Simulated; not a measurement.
# The substitutional impurity Pt_Ca in CaO (Fm-3m) at charge −1, part 2 of 2

One charge state (−1) of a substitutional impurity in CaO (Fm-3m), run in a cell of 54 host atoms with 1 Ca taken out and 1 Pt put in.

Plane-wave PAW DFT, r2SCAN; relaxation and single points of a defect supercell at fixed charge in a uniform background.

So far: Set-up; Relaxing the atoms, r2SCAN.

### Step 3. Single point on the relaxed structure

Level of this step: plane-wave PAW DFT, r2SCAN; single point of a charged defect supercell on the structure relaxed with r2SCAN; PAW set soft_1.

Defect states can disperse in a cell of this size, so the energy is taken again at a 2×2×2 shifted mesh, on the relaxed structure. This run also reports how far each state near the gap is spread, and the spin density at the nuclei.

The sampling is now a 2×2×2 shifted mesh.

qm1_M1.point/input.yaml reads:

```yaml
crystal:
  checkpoint: "../qm1_M1.relax.run"
  host: checkpoint
total_charge: -1
basis:
  ecutwfc: 500
  xc_grid: 2
hamiltonian:
  xc: r2scan
  pseudopotentials: { kind: paw, paw: { folder: soft_1 } }
kpoints:
  mp_grid: { grid: [2, 2, 2], shift: [0.5, 0.5, 0.5] }
magnetization:
  spin_polarized: true
  initial_magnetization: 1
  spin_locking: { lock_magnetization: hard }
scf:
  occupations: { method: fermi_dirac, width: 0.01 }
  max_iter: 100
output:
  forces: true
  eigenvalues: true
  charged_corrections:
    epsilon: 3.85
    static_epsilon: 16.67
    defect_position: [0.666667, 0.666667, 0.333333]
  eigenstates: { localisation: true }
  populations: true
  efg: {}
checkpoint:
  read: "../qm1_M1.relax.run"
  write: "../qm1_M1.point.run"
  compress: false
  write_wavefunctions: false
  write_every: 100000
```

Launch:

```
$ dft run input.yaml --threads 4 --pin off --max-ram 15073MiB --backend cpu --events-out ev --progress --plain --runs-dir out
```

Numbers of over 12 decimals in the logs are rounded to 6 here.

Output:

```text
[...]
crystal.checkpoint: the structure is that of <dir>, a `relax` run, at its step 6: its result, under r2scan at a charge of -1 e; 54 atoms read, 0 with a starting moment; crystal.structure_sha256 for this input is
Pt: output.efg is read without spin–orbit coupling, which moves field gradients at and beside such atoms by some per cent and up to a factor of two; PAW files take it under magnetization.noncollinear and magnetization.spin_orbit
[...]
Crystal: 54 atoms, lattice volume = 744.345 Å³
Basis set: ecut = 500 eV, 18883 PW (Γ), exchange–correlation on 150×150×150 points (8 copies of the dense FFT grid, shifted against one another)
Bands: 275, of which v1, the nominal top of the filled ones, is band 221 counted from 1 (220 counted from 0)
Symmetry: 1 space group operations
[...]
k-points: 4 of 8 (time reversal used)
[...]
Stability of the state it starts from, as read at its close in the collinear treatment: not read, because the mixer in use, unlike msr1, does not test its closes by its own steps (another_mixer); its run was given moments
Starting moments: Σ|m| = 1 μB on 54 of 54 sites; this step starts from the density that it was given
[...]
SCF iter   8: F=-75339.932334 eV  HF=-75339.932334 eV  |F-HF|=2.33e-9  |Δ(HF+E_count)|=   2.94e-8  Δρ=1.08e-6 (↑9.39e-7 ↓1.08e-6)  dr2=1.67e-8  dr2_τ=3.65e-10  dr2_m=2.29e-10  M=1.000 μB ∫|m|=1.303 μB  ethr=1.71e-11  ⟨swp⟩=3.0  Hψ=5760  notcnv=0
SCF 1 converged in 8 iterations: F = -75339.932334 eV  dr2 = 1.67e-8
[...]
this state was not tested for a lower state beside it, because the mixer in use, unlike msr1, does not test its closes by its own steps (another_mixer; see scf.mixing.algorithm and scf.lower_state_search)
SCF converged after 8 iterations
Magnetization: 1.0000 μB (221.0000 up, 220.0000 down)
Absolute magnetization: 1.3075 μB (∫|ρ↑−ρ↓|, with the PAW one-centre terms)
[...]
Per-site moments (μB) at R_I (Å): [(-0.000853583, 0.891774), (0.000199802, 0.986862), (-2.1578642453150967e-5, 0.987087), [... 51 left out ...]
Free energy (F): -75339.932334 eV
[...]
Internal energy: -75339.932334 eV  (E = F + TS)
E sigma→0 (E₀):  -75339.932334 eV
Fermi energy:    10.519260 (↑ 10.809914, ↓ 10.519260) eV
[...]
--- Forces (eV/Å), atoms counted from 1 ---
  atom   1  Ca     0.01133783     0.01064357     0.00787722
  atom   2  O     -0.00419764     0.00372381     0.00169156
  [... 25 atoms left out ...]
  atom  28  O      0.00307307     0.01831683     0.00953120
  [... 3 atoms left out ...]
  atom  32  O      0.00651493    -0.01949416     0.00842974
  [... 1 atom left out ...]
  atom  34  O      0.01942132    -0.00792356    -0.01024771
  atom  35  Ca    -0.00361713    -0.00139307     0.01361785
  [... 8 atoms left out ...]
  atom  44  O     -0.01950065     0.00935997     0.00727966
  [... 1 atom left out ...]
  atom  46  O     -0.00973186     0.01614410    -0.01097264
  atom  47  Ca     0.00181630    -0.00800437     0.01132165
  [... 2 atoms left out ...]
  atom  50  O     -0.01692489    -0.01449958    -0.00520106
  atom  51  Pt    -0.00511458     0.00137479     0.00080698
  [... 1 atom left out ...]
  atom  53  Ca     0.00410747    -0.00689732     0.00257722
  [... 1 atom left out ...]
  max |Σ_I F_I| component: 4.32e-2 eV/Å
--- PAW observables at the nuclei: V_zz in 10²¹ V/m², potentials from the cell's mean, atoms counted from 1 ---
  [... 54 lines on atoms farther from the defect left out ...]
  atom  28  O  V_zz =    -0.678687   η = 0.0231   by run symmetry: allowed
            electrostatic potential = -625.484349 V   contact ρ = 2155.799193 e/Å³   contact ρ_s (e/Å³): all electrons -0.138692, valence -0.167484
  [... 6 lines on atoms farther from the defect left out ...]
  atom  32  O  V_zz =    +5.863282   η = 0.0542   by run symmetry: allowed
[...]
atom  34  O  V_zz =    +5.997485   η = 0.0494   by run symmetry: allowed
[...]
atom  35  Ca V_zz =    -0.960608   η = 0.5888   by run symmetry: allowed
[...]
atom  44  O  V_zz =    +5.935420   η = 0.0549   by run symmetry: allowed
[...]
atom  46  O  V_zz =    +5.843775   η = 0.0565   by run symmetry: allowed
[...]
atom  47  Ca V_zz =    -0.946695   η = 0.6101   by run symmetry: allowed
[...]
atom  50  O  V_zz =    -0.678870   η = 0.0134   by run symmetry: allowed
[...]
atom  51  Pt V_zz =   -36.220104   η = 0.0065   by run symmetry: allowed
[...]
atom  53  Ca V_zz =    -0.116451   η = 0.2862   by run symmetry: allowed
[...]
--- Charged-cell corrections in eV (Makov–Payne, q = -1.000 e, ε = 3.850 of the electrons, 16.670 with the ions) ---
[...]
E_corr1          = +0.595995  (monopole, q²α_M/2εL)
  F Makov-Payne    = n/a  (the rows are of the electrons' constant alone; dft place-levels tells what screens the charge)
[...]
--- Band table (eV; the first three rows and the last of 8) ---
[...]
[... further k-points left out ...]
--- Löwdin populations: 54 sites ---
  site symbol       q [e]    m [muB]
     0     Ca      8.3338    -0.0003
     1      O      7.3702     0.0002
  [... 25 atoms left out ...]
    27      O      7.3515    -0.0164
  [... 3 atoms left out ...]
    31      O      7.2725     0.0804
  [... 1 atom left out ...]
    33      O      7.2704     0.0782
    34     Ca      8.3375    -0.0007
  [... 8 atoms left out ...]
    43      O      7.2716     0.0776
  [... 1 atom left out ...]
    45      O      7.2728     0.0802
    46     Ca      8.3377    -0.0007
  [... 2 atoms left out ...]
    49      O      7.3515    -0.0163
    50     Pt     17.7237     0.7301
  [... 1 atom left out ...]
    52     Ca      8.3355    -0.0011
  [... 1 atom left out ...]
  spilling = 0.017984 (of n_electrons = 441.000000)
```

It took 8.9 min on 4 threads of AMD EPYC 7571, shared host; peak memory 5.5 GiB.

In the SCF lines HF is the Harris–Foulkes energy and dr2 the Hartree energy of the density residual, in eV; the loop may stop once dr2 is under the threshold and the program's other checks hold. Hψ counts applications of the Hamiltonian.

Under r2SCAN at a 2×2×2 shifted mesh the largest force component on this structure is 0.02 eV/Å.

States next to the filling edge at the first k-point, on the run's own zero (eigenstates.tsv). The participation number counts the atoms that a state is spread over, of 54; bands count from 0.

| spin | band | energy (eV) | occupation | participation | largest share on | share |
| --- | --- | --- | --- | --- | --- | --- |
| down | 214 | 7.483 | 1.00 | 23.7 | O28 | 0.07 |
| down | 215 | 7.486 | 1.00 | 25.6 | O28 | 0.07 |
| down | 216 | 8.317 | 1.00 | 2.2 | Pt51 | 0.67 |
| down | 217 | 8.526 | 1.00 | 1.8 | Pt51 | 0.74 |
| down | 218 | 8.529 | 1.00 | 1.8 | Pt51 | 0.73 |
| down | 219 | 9.914 | 1.00 | 2.2 | Pt51 | 0.65 |
| down | 220 | 11.135 | 0.00 | 2.1 | Pt51 | 0.69 |
| down | 221 | 12.277 | 0.00 | 7.9 | Pt51 | 0.31 |
| down | 222 | 12.363 | 0.00 | 42.3 | Ca5 | 0.04 |
| down | 223 | 12.396 | 0.00 | 43.6 | Ca5 | 0.03 |
| down | 224 | 12.409 | 0.00 | 40.9 | Ca9 | 0.04 |
| up | 215 | 7.483 | 1.00 | 24.5 | O28 | 0.08 |
| up | 216 | 8.232 | 1.00 | 2.2 | Pt51 | 0.67 |
| up | 217 | 8.258 | 1.00 | 1.9 | Pt51 | 0.71 |
| up | 218 | 8.269 | 1.00 | 1.9 | Pt51 | 0.71 |
| up | 219 | 9.420 | 1.00 | 2.9 | Pt51 | 0.55 |
| up | 220 | 9.643 | 1.00 | 2.3 | Pt51 | 0.63 |
| up | 221 | 11.967 | 0.00 | 7.2 | Pt51 | 0.33 |
| up | 222 | 12.360 | 0.00 | 42.4 | Ca5 | 0.04 |
| up | 223 | 12.394 | 0.00 | 43.7 | Ca5 | 0.03 |
| up | 224 | 12.406 | 0.00 | 41.0 | Ca9 | 0.04 |
| up | 225 | 12.850 | 0.00 | 39.9 | Ca7 | 0.05 |

Under r2SCAN at the first k-point of a 2×2×2 shifted mesh, the highest filled state is spin down, spread over 2 of 54 atoms, and the lowest empty one, 1.22 eV above it, is spin down, spread over 2 of 54 atoms.

Valence electrons by atom (Löwdin), nearest atoms first, with the excess over far atoms of the same element, which can also hold differences between inequivalent host sites (the log counts sites from 0):

| atom | distance from the centre (Å) | electrons | excess |
| --- | --- | --- | --- |
| Pt51 | 0.01 | 17.724 | - |
| O34 | 2.42 | 7.270 | -0.100 |
| O44 | 2.42 | 7.272 | -0.099 |
| O46 | 2.42 | 7.273 | -0.097 |
| O32 | 2.43 | 7.272 | -0.098 |
| O28 | 2.72 | 7.351 | -0.019 |
| O50 | 2.73 | 7.352 | -0.019 |
| Ca35 | 3.34 | 8.338 | 0.001 |

The largest moments in the atoms' spheres: Pt51 0.71, O32 0.07, O46 0.07, O34 0.07, O44 0.07, O28 -0.02 μB.

Contact couplings A = (2/3) μ0 ge μB gN μN ρs / (2S h), for each element's most abundant magnetic isotope:

| atom | isotope | distance from the centre (Å) | contact spin density (e/Å³) | A (MHz) |
| --- | --- | --- | --- | --- |
| Pt51 | 195Pt | 0.01 | -24.5 | -3544.8 |
| O32 | 17O | 2.43 | 0.535 | -48.0 |
| O46 | 17O | 2.42 | 0.534 | -48.0 |
| O34 | 17O | 2.42 | 0.522 | -46.9 |
| O44 | 17O | 2.42 | 0.520 | -46.7 |
| O50 | 17O | 2.73 | -0.139 | 12.5 |
| O28 | 17O | 2.72 | -0.139 | 12.5 |
| Ca19 | 43Ca | 4.78 | 0.105 | -4.7 |
| Ca11 | 43Ca | 4.77 | 0.105 | -4.7 |
| Ca23 | 43Ca | 4.77 | 0.103 | -4.6 |

From the caveats of place-levels on the r2SCAN run of this state at a 2×2×2 shifted mesh, each cut to its opening words:

- charge −1 (1 μB): its alignment with the host at atomic sites is doubtful: the cell is too small to show whether the defect's potential has decayed: take a larger one
- charge −1 (1 μB): flagged: stability check not made

### Step 4. Summary of results

* charge: −1
* total moment: 1.00 μB, locked in the input
* energy gained in the first finished relaxation of this state as set up: 1.98 eV, from the randomly displaced start
* largest displacement from the ideal sites: 0.33 Å
* neighbours of Pt51: O 2.41, O 2.42, O 2.43, O 2.43, O 2.73, O 2.73 Å
* correction by place-levels, image charge and alignment (r2SCAN): -0.03 eV
* move of Pt51 off its site: 0.01 Å
* highest filled state at the first k-point: spin down, spread over 2 of 54 atoms
* lowest empty state at the first k-point: 1.22 eV above it, spin down, spread over 2 of 54 atoms
* largest moment in an atom's sphere: 0.71 μB on Pt51
* largest contact hyperfine coupling: -3545 MHz (195Pt, Pt51)

At charge −1 the cell relaxes by 1.98 eV from its start (a figure that depends in part on that start) in its first finished relaxation; after the last one (r2SCAN) atoms stand up to 0.33 Å from the ideal sites; at the first k-point the highest filled state is spread over 2 of 54 atoms and the lowest empty one lies 1.22 eV above it. place-levels (r2SCAN) holds charge −1 at 1 μB, and puts (0/−1) at 2.68 eV above the valence top, with a gap of 4.20 eV. The energy fell by 1.978 eV from the randomly displaced start; against the sites as typed, O28 ends farthest off, by 0.33 Å, once the mean shift is taken out. Against a neutral run at the same places, place-levels reads the difference in charge as narrow (1.36 Å where it is widest against the cell, wide from 1.44 Å); the carrier so read can be that of either run. Limits: r2SCAN makes the gap too small and tends to spread out bound carriers; spin–orbit coupling, which can matter with heavy atoms, is left out.

[Logs are printed without paths, hosts, clocks, repeated set-up lines and the standing remarks that a program may print on its own settings, such as how far it seeks lower states.]

[Hosts, paths, dates, database ids (printed as entryN), source tags and the programs' standing remarks are cut or masked in the printed files.]

[A defect's name tells the site on which it was built; relaxed atoms can leave that site.]

[For some hosts the program warned that the k-mesh of the response run may be too coarse for force constants and the static dielectric constant; such warnings are not shown here.]
